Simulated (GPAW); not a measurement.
# Cost against accuracy in the optics of SiO2 (Quartz), part 2 of 2

Aim: to see which settings the spectrum of SiO2 (Quartz) depends on, and what each costs.

GPAW 26.7.0; DFT, PBE, plane-wave PAW (GPAW data sets), scalar-relativistic, RPA, optical limit.

So far, electronic dielectric constant ε∞, mean over x, y and z (by symmetry where fewer were run): step 4 (dielectric function, RPA) 2.32.

**8. ALDA kernel with scissors of 0.5 eV**

Level of this step: DFT, PBE, plane-wave PAW (GPAW data sets), scalar-relativistic, linear-response TDDFT with the ALDA kernel, optical limit (GPAW).

Input file df.py:

```python
from gpaw.response.df import DielectricFunction

df = DielectricFunction('full.gpw', frequencies={'type': 'nonlinear', 'domega0': 0.03, 'omega2': 8},
                        ecut=50,
                        eta=0.12,
                        nbands=66,
                        eshift=0.5,
                        txt='df.txt')
for direction in ['x', 'z']:
    df.get_dielectric_function(xc='ALDA', direction=direction, filename=f'df_{direction}.csv')
```

Run with:

```console
OMP_NUM_THREADS=1 python df.py
```

Numbers of over 12 decimals in the logs are rounded to 6 here.

Log:

```text
Using integrator: PointIntegrator
NonLinearFrequencyDescriptor(from 0.000 to 48.709 eV, 462 points)
Nonperiodic BCs:  [False False False]
Using integrator: PointIntegrator
NonLinearFrequencyDescriptor(from 0.000 to 48.709 eV, 462 points)
Nonperiodic BCs:  [False False False]

Calculating chi0 body with:
    Ground state adapter containing:
    Number of spins: 1
    Number of kpoints: 180
    Number of irreducible kpoints: 55
    Number of completely occupied states: 24
    Number of partially occupied states: 24

    Linear response parametrization:
    q_c: [0.0, 0.0, 0.0]
[...]
Calculating chi0 optical extensions with:
    Ground state adapter containing:
    Number of spins: 1
    Number of kpoints: 180
    Number of irreducible kpoints: 55
    Number of completely occupied states: 24
    Number of partially occupied states: 24

    Linear response parametrization:
    Number of frequency points: 462
    Planewave cutoff: 50.0
    Number of bands: 66
    Number of planewaves: 85
    Broadening (eta): 0.12
Integrating chi0 head and wings.

Symmetries of q_c:
    Direct symmetries (Uq -> q): 2
    Indirect symmetries (TUq -> q): 2
In total 4 allowed symmetries.

55 groups of equivalent kpoints. 69.444444% reduction.

Integral kind: spectral function wings
```

Run time: 72 s. Hardware: 1 thread of Arm Neoverse V1, shared host; peak memory 0.75 GiB.

Read-outs, printed or worked out from the files:

- electronic dielectric constant ε∞, mean over x, y and z (by symmetry where fewer were run): 2.325

The runs together, line E ∥ x. Im ε, E ∥ x against photon energy; read off at these points:

| photon energy (eV) | base run | ALDA kernel with scissors of 0.5 eV |
| --- | --- | --- |
| 0.00 | 0 | 0 |
| 0.50 | 9.7e-4 | 9.0e-4 |
| 1.00 | 0.00197 | 0.00182 |
| 1.50 | 0.00301 | 0.00278 |
| 2.00 | 0.00414 | 0.00380 |
| 2.50 | 0.00539 | 0.00493 |
| 3.00 | 0.00681 | 0.00618 |
| 3.50 | 0.00846 | 0.00763 |
| 4.00 | 0.0104 | 0.00932 |
| 4.50 | 0.0129 | 0.0114 |
| 5.00 | 0.0161 | 0.0139 |
| 5.50 | 0.0205 | 0.0173 |
| 6.00 | 0.0272 | 0.0219 |
| 6.50 | 0.0406 | 0.0288 |
| 7.00 | 0.0714 | 0.0428 |
| 7.50 | 0.243 | 0.0744 |
| 8.00 | 0.600 | 0.250 |
| 8.50 | 0.695 | 0.625 |
| 9.00 | 1.28 | 0.719 |
| 9.50 | 1.95 | 1.34 |
| 10.00 | 2.71 | 2.07 |
| 10.50 | 2.95 | 2.86 |
| 10.88 | 2.51 | 3.13 |
| 11.00 | 2.37 | 3.01 |
| 11.50 | 1.95 | 2.39 |
| 12.00 | 1.80 | 2.01 |
| 12.50 | 1.89 | 2.02 |
| 13.00 | 1.89 | 2.15 |
| 13.50 | 1.86 | 2.06 |

ε∞ stays at 2.32, at about the same cost with the bands' step included (this step alone took 72 s, against 57 s). Kernel and scissors change together here, so their effects are mixed.

**9. ALDA kernel with scissors of 1 eV**

df.py, as its differences from that of step 8:

```diff
@@ -6,3 +6,3 @@
                         nbands=66,
-                        eshift=0.5,
+                        eshift=1,
                         txt='df.txt')
```

Run with:

```console
OMP_NUM_THREADS=1 python df.py
```

Log:

```text
Using integrator: PointIntegrator
NonLinearFrequencyDescriptor(from 0.000 to 48.709 eV, 462 points)
Nonperiodic BCs:  [False False False]
Using integrator: PointIntegrator
NonLinearFrequencyDescriptor(from 0.000 to 48.709 eV, 462 points)
Nonperiodic BCs:  [False False False]

Calculating chi0 body with:
    Ground state adapter containing:
    Number of spins: 1
    Number of kpoints: 180
    Number of irreducible kpoints: 55
    Number of completely occupied states: 24
    Number of partially occupied states: 24

    Linear response parametrization:
    q_c: [0.0, 0.0, 0.0]
[...]
Calculating chi0 optical extensions with:
    Ground state adapter containing:
    Number of spins: 1
    Number of kpoints: 180
    Number of irreducible kpoints: 55
    Number of completely occupied states: 24
    Number of partially occupied states: 24

    Linear response parametrization:
    Number of frequency points: 462
    Planewave cutoff: 50.0
    Number of bands: 66
    Number of planewaves: 85
    Broadening (eta): 0.12
Integrating chi0 head and wings.

Symmetries of q_c:
    Direct symmetries (Uq -> q): 2
    Indirect symmetries (TUq -> q): 2
In total 4 allowed symmetries.

55 groups of equivalent kpoints. 69.444444% reduction.

Integral kind: spectral function wings
```

Run time: 72 s. Hardware: 1 thread; peak memory 0.75 GiB.

Numbers from this step:

| Item | Value |
| --- | --- |
| electronic dielectric constant ε∞, mean over x, y and z (by symmetry where fewer were run) | 2.279 |

The runs together, line E ∥ x. Im ε, E ∥ x against photon energy; read off at these points:

| photon energy (eV) | base run | ALDA kernel with scissors of 1 eV |
| --- | --- | --- |
| 0.00 | 0 | 0 |
| 0.50 | 9.7e-4 | 7.9e-4 |
| 1.00 | 0.00197 | 0.00161 |
| 1.50 | 0.00301 | 0.00245 |
| 2.00 | 0.00414 | 0.00334 |
| 2.50 | 0.00539 | 0.00432 |
| 3.00 | 0.00681 | 0.00539 |
| 3.50 | 0.00846 | 0.00661 |
| 4.00 | 0.0104 | 0.00801 |
| 4.50 | 0.0129 | 0.00968 |
| 5.00 | 0.0161 | 0.0117 |
| 5.50 | 0.0205 | 0.0142 |
| 6.00 | 0.0272 | 0.0175 |
| 6.50 | 0.0406 | 0.0221 |
| 7.00 | 0.0714 | 0.0290 |
| 7.50 | 0.243 | 0.0430 |
| 8.00 | 0.600 | 0.0748 |
| 8.50 | 0.695 | 0.252 |
| 9.00 | 1.28 | 0.622 |
| 9.50 | 1.95 | 0.722 |
| 10.00 | 2.71 | 1.35 |
| 10.50 | 2.95 | 2.06 |
| 11.00 | 2.37 | 2.86 |
| 11.40 | 2.03 | 3.13 |
| 11.50 | 1.95 | 3.01 |
| 12.00 | 1.80 | 2.38 |
| 12.50 | 1.89 | 2.01 |
| 13.00 | 1.89 | 2.02 |
| 13.50 | 1.86 | 2.15 |

ε∞ goes from 2.32 to 2.28, at about the same cost with the bands' step included (this step alone took 72 s, against 57 s). Kernel and scissors change together here, so their effects are mixed.

**10. Runs side by side**

Times include the step that made the bands; memory is that of the last step alone.

Times are for 1 thread of Arm Neoverse V1, shared host. Results by setting:

| no. | run | electronic dielectric constant ε∞, mean over x, y and z (by symmetry where fewer were run) | time | memory (GiB) |
| --- | --- | --- | --- | --- |
| 1 | dielectric function, RPA | 2.319 | 9.4 min | 0.39 |
| 2 | scissors of 2 eV | 2.154 | 9.4 min | 0.39 |
| 3 | scissors of 3 eV | 2.087 | 9.4 min | 0.39 |
| 4 | ALDA kernel | 2.374 | 9.6 min | 0.75 |
| 5 | ALDA kernel with scissors of 0.5 eV | 2.325 | 9.6 min | 0.75 |
| 6 | ALDA kernel with scissors of 1 eV | 2.279 | 9.6 min | 0.75 |

**11. What came out**

```yaml
electronic_dielectric_constant_eps_infinity_mean_over_x_y_and_z_by_symmetry_where_fewer_were_run_rpa: 2.32
```

**Reading.** ε∞ moves most in “scissors of 3 eV” (-10 %), “scissors of 2 eV” (-7 %) and “ALDA kernel” (+2 %). It changes by under 1 % in “ALDA kernel with scissors of 0.5 eV”. On the mesh the gap is 6.02 eV and the least direct gap 6.33 eV, so on this mesh the band edges lie at different points. Across the runs of step 10 the electronic dielectric constant ε∞, mean over x, y and z (by symmetry where fewer were run) runs from 2.09 (scissors of 3 eV) to 2.37 (ALDA kernel). In the base spectrum excitons and phonon-assisted transitions are missing; PBE gaps are as a rule too small, which pulls the onset down and ε∞ up. In this version of GPAW the matrix elements of the optical limit are incomplete, which can lower ε − 1 by up to a tenth where first-row anions or d states rule, and shift it by more in d metals. In the base run the sum runs over mesh points 0.25 Å⁻¹ apart with no interpolation, so peaks are partly noise of the mesh and static values carry its error.

[Machine, clock and banner lines and Python warnings are left out of the logs.]

[Logs are printed without paths, hosts, clocks, repeated set-up lines and the standing remarks that a program may print on its own settings, such as how far it seeks lower states.]

[Hosts, paths, dates, database ids (printed as entryN), source tags and the programs' standing remarks are cut or masked in the printed files.]
